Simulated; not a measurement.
# Ba_Sn (0) in a 64-atom cell of BaSnF6 (R-3), part 3 of 3

One charge state (0) of a antisite in BaSnF6 (R-3), run in a cell of 64 host atoms with 1 Sn taken out and 1 Ba put in.

Plane-wave PAW DFT, PBEsol and LDA; relaxation and single points of a defect supercell.

So far: The structure; Geometry, PBEsol; Geometry; Single point.

## (5) Levels and charges at this geometry, LDA

Level of this step: plane-wave PAW DFT, LDA; single point of a neutral defect supercell on the structure relaxed with PBEsol.

LDA on the same structure is run to see how far the result rests on the functional, though not on the errors that semilocal functionals share; the sampling changes too, to one point at (¼, ¼, ¼), so differences hold both changes. This run also reports how far each state near the gap is spread, and the spin density at the nuclei.

The sampling is now one point at (¼, ¼, ¼).

Contents of q0_M2.lda/input.yaml:

```yaml
crystal:
  checkpoint: "../q0_M2.relax_smeared.run"
  host: checkpoint
basis:
  ecutwfc: 420
  xc_grid: 2
hamiltonian:
  xc: lda
kpoints:
  mp_grid: { grid: [1, 1, 1], shift: [0.25, 0.25, 0.25] }
magnetization:
  spin_polarized: true
  initial_magnetization: 2
  spin_locking: { lock_magnetization: hard }
scf:
  occupations: { method: fermi_dirac, width: 0.01 }
  max_iter: 100
output:
  forces: true
  eigenvalues: true
  charged_corrections:
    epsilon: [2.44, 2.44, 2.55]
    static_epsilon: [10.54, 10.54, 10.08]
    defect_position: [0.75, 0.75, 0.75]
  eigenstates: { localisation: true }
  populations: true
  efg: {}
  band_densities: [{ bands: [v1, v1] }, { bands: [c1, c1] }]
  write_density: true
  write_potential: true
  volumetric_format: npy
checkpoint:
  write: "../q0_M2.lda.run"
  compress: false
  write_wavefunctions: false
  write_every: 100000
```

Started as:

```sh
$ dft run input.yaml --threads 4 --pin off --max-ram 7536MiB --backend cpu --events-out ev --progress --plain --runs-dir out
```

Numbers of over 12 decimals in the logs are rounded to 6 here.

What it wrote:

```text
[...]
Crystal: 64 atoms, lattice volume = 935.830 Å³
Basis set: ecut = 420 eV, 18341 PW (Γ), exchange–correlation on 144×144×144 points (8 copies of the dense FFT grid, shifted against one another)
Bands: 327, of which v1, the nominal top of the filled ones, is band 262 counted from 1 (261 counted from 0)
Symmetry: 1 space group operations
[...]
k-points: 1
[...]
Starting moments: Σ|m| = 2 μB on 7 of 64 sites
[...]
SCF iter   1: F=—  HF=-131378.299261 eV  |F-HF|=—  |Δ(HF+E_count)|=         —  Δρ=6.09e-2 (↑5.76e-2 ↓6.09e-2)  dr2=1.32e2  dr2_m=8.75e-1  M=2.000 μB ∫|m|=2.315 μB  β_m=0.30  ethr=3.10e-3  ⟨swp⟩=11.5  Hψ=4016  notcnv=0  defer=97
[...]
atom  64  F  V_zz =   +10.971355   η = 0.3593   by run symmetry: allowed
[...]
--- Band table (eV) ---
[...]
--- Löwdin populations: 64 sites ---
  site symbol       q [e]    m [muB]
     0     Ba      8.1981    -0.0010
     1     Sn     12.0913    -0.0000
  [... 29 atoms left out ...]
    31      F      7.5628     0.0020
  [... 14 atoms left out ...]
    46      F      7.5629     0.0020
  [... 6 atoms left out ...]
    53      F      7.5628     0.0020
  [... 3 atoms left out ...]
    57     Ba      8.0014     0.1952
    58      F      7.5778     0.2582
    59      F      7.5778     0.2583
    60      F      7.5784     0.2575
    61      F      7.5777     0.2584
    62      F      7.5776     0.2584
    63      F      7.5782     0.2578
  spilling = 0.005878 (of n_electrons = 524.000000)
--- Band densities, each state counted as filled ---
  window                                       electrons  max residual (eV)  cut levels
  bands: [v1, v1]                    1.000000 + 1.000000             1.0e-8           2
  bands: [c1, c1]                    1.000000 + 1.000000             3.1e-5           0
[key lines of the parts left out:]
SCF converged after 21 iterations
Magnetization: 2.0000 μB (263.0000 up, 261.0000 down)
Free energy (F): -131333.648509 eV
Fermi energy:    3.504871 (↑ 6.014971, ↓ 3.504871) eV
```

Elapsed: 86 s, on 4 threads of Arm Neoverse V2, shared host; peak memory 3.1 GiB.

Under LDA at one point at (¼, ¼, ¼) the largest force component on this structure is 0.15 eV/Å, so it isn't at rest in these settings.

The largest moments in the atoms' spheres: F63 0.25, F62 0.25, F60 0.25, F59 0.25, F64 0.25, F61 0.25 μB.

Isotropic hyperfine couplings from the contact spin densities (Fermi contact term with core polarisation, no dipolar part), the largest:

```tsv
atom	isotope	distance from the centre (Å)	contact spin density (e/Å³)	A (MHz)
Ba58	137Ba	0.00	-0.625	-23.2
F60	19F	2.36	0.0483	15.1
F59	19F	2.36	0.0483	15.1
F62	19F	2.37	0.0483	15.1
F63	19F	2.37	0.0483	15.1
```

Spin density in the ac plane at fractional y = 0.750, through the centre, with atoms of Sn and F and Ba within 0.45 Å of it.

Ten even steps from '0' (0.00 e/Å³) to '9' (0.43 e/Å³), each cell a mean:
```
1000000000000000000000000001
4000000000000000000000000129
2000000000000000000000000495
0000000000000000000000000130
0000000000000000000000100000
0000000000000000000000000000
0000000000000000000100000000
0000000000000000000010000000
0000000000000004610000000000
0000000000000187510000000000
0000000000000142000000000000
0000000000000000000000000000
0000000000000000000000000000
0000000000000000000000000000
0000000000000000000000000000
0000000000000000000000000000
0000000000000000000000000000
0000000000000000000000000000
0000000000000000000000000000
0000000000000000000000000000
0000000000000000000000000000
0000000000000000000000000000
0000000000000000000000000000
0000000000000000000000000000
```
Columns run along a (9.9 Å), rows up along c (9.9 Å). Atoms in or near the plane, at fractional coordinates: Sn at (0.25, 0.25), F at (0.42, 0.36), F at (0.08, 0.14), Sn at (0.25, 0.75), F at (0.42, 0.86), F at (0.08, 0.64), Sn at (0.75, 0.25), F at (0.92, 0.37), F at (0.58, 0.13), Ba at (0.75, 0.75), F at (0.95, 0.90), F at (0.55, 0.60).

## (6) Summary of results

```
charge                                                                 : 0
total moment                                                           : 2.00 μB, locked in the input
energy over the lowest state of this charge, uncorrected               : 0.04 eV
energy gained in the first finished relaxation of this state as set up : 5.97 eV, from the randomly displaced start
largest displacement from the ideal sites (PBEsol)                     : 0.44 Å
neighbours of Ba58 (PBEsol)                                            : F 2.37, F 2.37, F 2.37, F 2.37, F 2.37, F 2.37 Å
move of Ba58 off its site                                              : 0.00 Å
states at the filling edge (PBEsol, 2×2×2 shifted mesh)                : filled in part
largest moment in an atom's sphere (PBEsol, 2×2×2 shifted mesh)        : 0.26 μB on F63; 5 others come within a tenth of that
states at the filling edge (LDA, one point at (¼, ¼, ¼))               : filled in part
largest moment in an atom's sphere (LDA, one point at (¼, ¼, ¼))       : 0.25 μB on F63; 5 others come within a tenth of that
```

At charge 0 the cell relaxes by 5.97 eV from its start (a figure that depends in part on that start) in its first finished relaxation; after the last one (PBEsol) atoms stand up to 0.44 Å from the ideal sites. place-levels (PBEsol) holds charge 0 at 0 μB (lowest) and 2 μB (0.04 eV over the lowest), and puts (0/−1) at 0.85 eV above the valence top, with a gap of 5.25 eV. Another run of this charge, with another spin or start, lies 0.04 eV lower under PBEsol at a 2×2×2 shifted mesh, a margin that sampling or further relaxation can turn. The energy fell by 5.968 eV from the randomly displaced start; against the sites as typed, F64 ends farthest off, by 0.44 Å, once the mean shift is taken out. Under PBEsol at a 2×2×2 shifted mesh, some levels at the filling edge are filled in part, under a smearing of 0.01 eV. Under LDA at one point at (¼, ¼, ¼), some levels at the filling edge are filled in part, under a smearing of 0.01 eV. Fixed occupations did not converge here, and a width of 0.01 eV did. Keep in mind (PBEsol results): PBEsol makes the gap too small and tends to spread out bound carriers; spin–orbit coupling, which can matter with heavy atoms, is left out.

[Logs are printed without paths, hosts, clocks, repeated set-up lines and the standing remarks that a program may print on its own settings, such as how far it seeks lower states.]

[Hosts, paths, dates, database ids (printed as entryN), source tags and the programs' standing remarks are cut or masked in the printed files.]

[A defect's name tells the site on which it was built; relaxed atoms can leave that site.]

[For some hosts the program warned that the k-mesh of the response run may be too coarse for force constants and the static dielectric constant; such warnings are not shown here.]
